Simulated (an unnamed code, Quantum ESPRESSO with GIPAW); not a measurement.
# KPF6: working out the 39K quadrupolar coupling

A plane-wave PAW calculation (PBEsol, the unnamed code) gives this electric field gradient, in 10²¹ V/m² and Cartesian axes, at one K site of KPF6 (atom 1; KF12; site symmetry -3):

```
     -0.0565        0.0000        0.0000
      0.0000       -0.0565        0.0000
      0.0000        0.0000        0.1129
```

39K has spin 3/2, Q = 0.0603 barn and |γ|/2π = 1.9893 MHz/T. The cell is the R-3 form of a database entry, atoms relaxed, static and at 0 K. 

**Task.** Find C_Q, η_Q and ν_Q, and the shift and width of the central transition under fast MAS at 18.8 T and 20 T.

1. The tensor is symmetric and traceless. Its eigenvalues, ordered by size, are V_xx = -0.0565, V_yy = -0.0565 and V_zz = 0.1129.

2. η_Q = (V_xx − V_yy)/V_zz = 0.000.

3. C_Q = eQV_zz/h. One unit of 10²¹ V/m² with one barn gives 24.18 MHz, so C_Q = 24.18 × 0.0603 × 0.1129 = 0.165 MHz. A spectrum shows its size, not its sign.

4. ν_Q = 3C_Q/[2I(2I−1)] = 0.082 MHz in size, and P_Q = |C_Q|√(1 + η²/3) = 0.165 MHz.

5. The resonances lie at ν0 = 37.40 and 39.79 MHz, so ν_Q/ν0 is 0.002 at most and second order holds. The centre of gravity moves by δ_Q = −(3/40)(P_Q/ν0)² F × 10⁶ ppm, with F = [I(I+1) − 3/4]/[I²(2I−1)²] = 0.3333: -0.484 ppm at 18.8 T and -0.428 ppm at 20 T.

6. Summing the second-order term over orientations gives a full width of 1.04 ppm (0.039 kHz) and 0.917 ppm (0.036 kHz). In ppm both fall as 1/B²: (18.8/20)² = 0.884. The spinning rate must pass the static width for this shape to show cleanly.

Run time: 0.81 s on 4 threads of Intel Xeon Platinum 8488C (Sapphire Rapids), shared host (unnamed code, SCF and fields at the nuclei, PBEsol, KPF6, 8 atoms, k-mesh 4×4×4, cutoff 420 eV).

[Banner, clock, file and message-heading lines were taken out of the pw.x and gipaw.x logs.]

[Logs are printed without paths, hosts, clocks, repeated set-up lines and the standing remarks that a program may print on its own settings, such as how far it seeks lower states.]

[Hosts, paths, dates, database ids (printed as entryN), source tags and the programs' standing remarks are cut or masked in the printed files.]

[This study's Quantum ESPRESSO runs used a patched development version (8.0dev).]
